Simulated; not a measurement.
# Bands by layer and vacuum level of monolayer T-CdBr2, strain -3 %, part 2 of 2

Wanted: the bands by layer, the work function or ionisation potential, and valence spectra of monolayer T-CdBr2, strain -3 %. Spin–orbit coupling is left out of the bands unless a step names it.

DFT, PBEsol, plane-wave PAW, scalar-relativistic; PAW set soft_1.

So far, gap on the k-mesh (eV): step 2 (relaxation) 3.34.

### 3. Bands by layer (continued)

Peaks of A(k,E) at the labelled points: for each region the eleven nearest the zero at most, each over 6 % of that point's highest, and the highest may be left out; weight and spread sum the levels within three half widths or 0.3 eV, so near peaks share levels. Peaks of the spectral function, the first 40 of 56 rows:

```csv
point,weight on,E (eV),A (1/eV),weight near the peak,rms spread of levels (eV)
K,total,-3.69,6.233,1,0
K,total,-2.51,12.93,3,0.096
K,total,-2.31,7.086,3,0.096
K,total,-0.71,12.46,2,0
K,total,4.33,6.19,1,0
K,top,-3.69,1.554,0.249,0
K,top,-2.51,3.766,0.95,0.1
K,top,-2.31,2.578,0.95,0.1
K,top,-0.71,3.919,0.629,0
K,top,4.33,1.497,0.242,0
K,middle,-3.69,1.445,0.232,0
K,middle,-2.51,2.408,0.414,0.054
K,middle,-0.71,1.741,0.279,0
K,middle,4.33,1.975,0.319,0
Γ,total,-3.59,6.291,1,0
Γ,total,-1.23,6.206,1,0
Γ,total,-0.47,12.85,2,0
Γ,total,0.01,12.73,2,0
Γ,total,3.35,6.364,1,0
Γ,total,5.27,6.165,1,0
Γ,top,-3.59,1.436,0.228,0
Γ,top,-1.23,1.882,0.302,0
Γ,top,-0.47,4.831,0.752,0
Γ,top,0.01,4.719,0.741,0
Γ,top,3.35,1.557,0.245,0
Γ,top,5.27,1.836,0.298,0
Γ,middle,-3.59,1.762,0.28,0
Γ,middle,-1.23,0.602,0.097,0
Γ,middle,-0.47,0.493,0.075,0
Γ,middle,0.01,1.125,0.178,0
Γ,middle,3.35,1.311,0.206,0
Γ,middle,5.27,0.664,0.108,0
M,total,-3.85,6.374,1,0
M,total,-3.25,6.413,1,0
M,total,-1.83,6.452,1,0
M,total,-1.47,6.482,1,0
M,total,-0.53,6.433,2,0.145
M,total,-0.25,6.571,2,0.145
M,total,3.67,6.229,1,0
M,total,5.79,6.323,1,0
```

The DOS has structure finer than the step of the table below, so its rows give means over 1 eV, whole bins alone (the curve runs from -15.8 to 8.56 eV). Peaks (eV: height): total -13.5: 11.4, -6.8: 21.0, -3.7: 6.33, -0.6: 6.84; Br 4p -3.7: 3.98, -1.7: 4.26, -1.4: 3.24, -0.6: 6.46; Cd 4d -6.8: 20.2; Cd 5s -13.8: 0.261, -3.7: 1.87, 4.4: 2.04; Cd 5p* 6.1: 2.38, 7.0: 3.15, 7.7: 4.45.

* holds the states left over by the projection beside any projected weight of its own. Table of DOS by E, zero at the valence-band maximum; means over each step; values in states/eV/cell:

```csv
E (eV),total,Br 4p,Cd 4d,Cd 5s,Cd 5p*,Br 4s
-15,0,0,0,0,0,0
-14,2.48,0.0135,0.0348,0.138,6.6e-4,2.29
-13,1.52,0.00606,0.0365,0.0120,3.8e-4,1.46
-12,0,0,0,0,0,0
-11,0,0,0,0,0,0
-10,0,0,0,0,0,0
-9,0,0,0,0,0,0
-8,3.8e-5,0,3.6e-5,0,0,0
-7,9.91,0.327,9.49,0.0143,0.0101,0.0673
-6,0.0947,0.00122,0.0925,4.3e-5,3.6e-5,9.6e-4
-5,0,0,0,0,0,0
-4,1.88,1.19,0.0632,0.543,0.0101,0.0809
-3,1.32,1.21,0.0231,0.0315,0.0452,0.0124
-2,2.84,2.69,0.0409,0.00937,0.0945,0.00703
-1,4.04,3.85,0.125,0.00839,0.0554,0.00430
0,1.92,1.82,0.0898,6.5e-4,0.00989,7.2e-4
1,0,0,0,0,0,0
2,0,0,0,0,0,0
3,0.0338,0.0103,0,0.0187,0.00146,0.00332
4,1.89,0.626,9.3e-4,1.07,0.133,0.0577
5,0.108,0.0280,2.9e-5,0.0444,0.0325,0.00274
6,1.33,0.0374,1.5e-4,0.0176,1.28,0.00260
7,2.54,0.0509,3.5e-4,0.00866,2.48,0.00138
8,3.72,0.0483,5.9e-4,0.00399,3.67,7.6e-4
```

This run's widths, added to any smearing of the DOS itself: Gaussian 0.6 eV, Lorentzian 0.1 eV plus 0.03 an eV of depth. Table of intensity by binding energy, zero at the valence-band maximum; values in % of the maximum within 13 eV:

```csv
binding energy (eV),21.2 eV,150 eV,1486.7 eV,5414.7 eV
-1,1.41,0.616,0.351,0.624
0,38.8,14.7,7.58,14.4
1,78.9,29.4,14.8,28.8
2,60.2,22.3,11.0,22.0
3,30.4,12.0,6.07,12.3
4,23.0,11.6,6.06,13.7
5,2.25,2.21,1.92,2.32
6,7.85,11.8,11.7,11.9
7,61.4,93.5,93.5,93.5
8,3.89,5.84,5.72,5.93
9,0.945,1.52,1.36,1.65
10,0.459,0.952,0.719,1.17
11,0.280,1.04,0.608,1.47
12,-,2.21,1.00,3.42
13,-,18.3,7.35,29.4
14,-,24.7,9.81,39.9
15,-,2.63,1.09,4.19
```

Maxima picked by a test of local sharpness, so broad peaks and shoulders can be missing; peaks within 0.45 eV of a curve's cut are left out. Valence peaks, by row:

```csv
photon energy (eV),binding energy (eV),height (% of the maximum within 13 eV),main shell,its share (%)
21.2,6.865,65.29,Cd 4d,89.32
21.2,3.665,35.24,Br 4p,97.6
21.2,1.665,69.67,Br 4p,99.28
21.2,0.6146,100,Br 4p,98.57
150,13.56,41.59,Br 4s,97.11
150,6.865,100,Cd 4d,96.43
150,3.665,17.29,Br 4p,71.15
150,1.665,25.68,Br 4p,96.34
150,0.6146,37.68,Br 4p,93.54
1487,13.56,16.53,Br 4s,94.22
1487,6.865,100,Cd 4d,98.39
1487,3.665,8.756,Br 4p,67.13
1487,0.6146,19.25,Br 4p,87.49
5415,13.56,66.94,Br 4s,97.65
5415,6.865,100,Cd 4d,95.8
5415,3.665,20.37,Br 4p,58.9
5415,1.665,25.3,Br 4p,95.37
5415,0.6146,36.91,Br 4p,93.13
```

From the valence-band maximum. The planar mean, electrostatic potential by z:

z (Å), planar mean, electrostatic potential (eV) and a bar from the least value:
```
      0.0       6.94 ##############################
      0.5       6.94 ##############################
      1.0       6.94 ##############################
      1.5       6.94 ##############################
      2.0       6.94 ##############################
      2.5       6.94 ##############################
      3.0       6.94 ##############################
      3.5       6.94 ##############################
      4.0       6.94 ##############################
      4.5       6.94 ##############################
      5.0       6.93 ##############################
      5.5       6.86 ##############################
      6.0       6.49 #############################
      6.5       4.70 #########################
      7.0      -2.03 #########
      7.5      -5.96 
      8.0      -2.61 ########
      8.5      -2.16 #########
      9.0      -4.15 ####
      9.5      -2.72 ########
     10.0      -1.77 ##########
     10.5      -5.67 #
     11.0      -3.60 #####
     11.5       3.63 ######################
     12.0       6.30 #############################
     12.5       6.82 ##############################
     13.0       6.92 ##############################
     13.5       6.94 ##############################
     14.0       6.94 ##############################
     14.5       6.94 ##############################
     15.0       6.94 ##############################
     15.5       6.94 ##############################
     16.0       6.94 ##############################
     16.5       6.94 ##############################
     17.0       6.94 ##############################
     17.5       6.94 ##############################
```

Shapes are the site's partial DOS without matrix elements, which overweights lines from ligand s bands. The intensity by emission energy less the core level's binding energy, zero at the valence-band maximum; read off at these points; values in % of the unpolarised maximum:

```csv
emission energy less the core level's binding energy (eV),Br K-beta valence,"Br K-beta valence, E along x","Br K-beta valence, E along y","Br K-beta valence, E along z",Br L3-N1
-15.50,1.43,1.40,1.40,1.49,14.3
-15.00,1.57,1.53,1.53,1.66,23.8
-14.50,1.74,1.68,1.68,1.86,43.8
-14.00,1.92,1.85,1.85,2.07,78.9
-13.50,2.09,2.01,2.01,2.25,99.2
-13.00,2.25,2.18,2.18,2.38,68.8
-12.50,2.41,2.37,2.37,2.50,36.5
-12.00,2.62,2.59,2.59,2.67,20.3
-11.50,2.89,2.88,2.88,2.91,12.6
-11.00,3.23,3.23,3.23,3.22,8.48
-10.50,3.65,3.67,3.67,3.62,6.10
-10.00,4.19,4.22,4.22,4.13,4.61
-9.50,4.89,4.94,4.94,4.79,3.64
-9.00,5.81,5.89,5.89,5.66,3.01
-8.50,7.06,7.17,7.17,6.84,2.62
-8.00,8.74,8.90,8.90,8.42,2.50
-7.50,10.8,11.0,11.0,10.4,2.81
-7.00,12.9,13.1,13.1,12.5,3.45
-6.50,14.6,14.8,14.8,14.3,3.05
-6.00,16.7,16.8,16.8,16.4,2.11
-5.50,20.1,20.2,20.2,19.8,1.67
-5.00,25.7,25.9,25.9,25.3,1.63
-4.50,34.2,34.5,34.5,33.7,2.04
-4.00,45.2,45.6,45.6,44.4,3.21
-3.50,56.6,57.3,57.3,55.1,3.58
-3.00,67.5,68.7,68.7,65.2,2.26
-2.50,79.0,79.7,79.7,77.4,1.47
-2.00,90.1,89.5,89.5,91.2,1.16
-1.50,98.0,96.0,96.0,102,0.964
-1.14,100.0,97.3,97.3,105,0.831
-1.00,99.6,96.8,96.8,105,0.785
-0.50,91.5,89.6,89.6,95.3,0.638
0.00,73.6,73.3,73.3,74.1,0.513
0.50,53.3,53.7,53.7,52.4,0.427
1.00,37.4,37.8,37.8,36.6,0.373
```

Shapes are the site's partial DOS without matrix elements, which overweights lines from ligand s bands. Emission peaks, by row:

```csv
line,energy (eV),height (%)
Br K-beta valence,-1.165,100
"Br K-beta valence, E along x",-1.165,97.31
"Br K-beta valence, E along y",-1.165,97.31
"Br K-beta valence, E along z",-1.115,105.5
Br L3-N1,-13.56,100
```

Recipe: projected DOS times atomic cross section and asymmetry factor (linear light, 54.7° from the polarisation), occupied states only, Fermi edge at 300 K, a Lorentzian width of 0.1 eV growing by 0.03 eV per eV of binding energy, and a resolution of 0.6 eV. Each atom is damped by exp[−depth/(λ cos θ)], θ = 45° from the normal, λ from the universal curve. Curves are cut 10 eV under the photon energy, above any shell that the free atom's threshold puts out of reach, or at the lower edge of the window: 11.2 eV at 21.2 eV, 15.9 eV at 150 eV, 15.9 eV at 1486.7 eV and 15.9 eV at 5414.7 eV. A star in tables and legends marks shells that hold the states left over by the projection (0.8 % of the filled ones), a stand-in for orbitals that the files don't project on. Matrix elements of the solid and inelastic losses aren't modelled, nor non-dipole terms, which matter above 3 keV.

Share of each shell in the spectrum's area (%), by photon energy:

```csv
shell,21.2 eV,150 eV,1486.7 eV,5414.7 eV
Br 4s,0.0,21.7,12.2,31.0
Br 4p,79.0,34.5,24.0,29.7
Cd 5s,0.0,1.1,0.7,2.0
Cd 4d,21.0,42.6,63.1,37.3
```

Regions along c: top from 10.3 to 14.7 Å, middle from 8.5 to 9.7 Å.

States with weight above 0.08 nearest the zero at K of the zone, within the window kept, -3.9 to 6.1 eV (levels that the program groups as degenerate share a row):

```csv
E (eV),"weight, total","weight, top","weight, middle"
-3.70,1.00,0.25,0.23
-2.52,2.00,0.58,0.38
-2.32,1.00,0.37,0.03
-0.72,2.00,0.63,0.28
4.32,1.00,0.24,0.32
```

States with weight above 0.08 nearest the zero at Γ of the zone, within the window kept, -3.9 to 6.1 eV (levels that the program groups as degenerate share a row):

```csv
E (eV),"weight, total","weight, top","weight, middle"
-3.60,1.00,0.23,0.28
-1.23,1.00,0.30,0.10
-0.48,2.00,0.75,0.07
0.00,2.00,0.74,0.18
3.34,1.00,0.24,0.21
5.28,1.00,0.30,0.11
```

States with weight above 0.08 nearest the zero at M of the zone, within the window kept, -3.9 to 6.1 eV (levels that the program groups as degenerate share a row):

```csv
E (eV),"weight, total","weight, top","weight, middle"
-3.86,1.00,0.25,0.26
-3.26,1.00,0.32,0.12
-1.84,1.00,0.30,0.16
-1.47,1.00,0.34,0.09
-0.54,1.00,0.28,0.16
-0.25,1.00,0.38,0.08
3.66,1.00,0.23,0.30
5.79,1.00,0.25,0.25
```

The largest force component on a free atom is 0.038 eV/Å, a little over the usual target of 0.03 eV/Å.

### 4. Summary of results

```yaml
ionisation_potential: 6.94 eV
electron_affinity_kohn_sham: 3.60 eV
```

**Reading.** The valence top of monolayer T-CdBr2, strain -3 % lies 6.94 eV below the vacuum and the lowest empty level 3.60 eV. The gap on the path is direct at Γ. At 21.2 eV the valence spectrum has its highest listed peaks within 10.8 eV at 0.6 eV (Br 4p), 1.7 eV (Br 4p), 3.7 eV (Br 4p) and 6.9 eV (Cd 4d). At 1486.7 eV the valence spectrum has its highest listed peak within 13 eV at 6.9 eV (Cd 4d). The shell named is the one with most of the intensity, cross sections included, not always the one with most states there. In the main run, from 1486.7 eV towards hard X-rays the Br 4s share grows by 19 points, as its cross section falls more slowly with photon energy than those of the shells it gains on. The strain counts from the parent's lattice, not from this functional's own. Semilocal functionals put filled localised shells such as Cd 4d too near the top of the filled states. Spin–orbit coupling is left out, which matters for the heavy atoms here. The affinity uses the Kohn–Sham gap, which is too small, so the true affinity is lower and the true ionisation potential usually higher.

Measured cost of the runs behind these results (CdBr2, 3 atoms, cutoff 420 eV), all on 4 threads of Arm Neoverse V1, shared host:

| run | level | k-mesh | wall time |
| --- | --- | --- | --- |
| relaxation of atoms | PBEsol+D3(BJ) | 6×6×1 | 3 s |
| SCF, states at listed k-points and DOS | PBEsol | 12×12×1 | 4.6 s |

[Logs are printed without paths, hosts, clocks, repeated set-up lines and the standing remarks that a program may print on its own settings, such as how far it seeks lower states.]

[Hosts, paths, dates, database ids (printed as entryN), source tags and the programs' standing remarks are cut or masked in the printed files.]

[Maps of the electrostatic potential energy from the program leave out the sawtooth potential of an applied field or a dipole correction, so their vacuum need not be flat; work functions include it.]
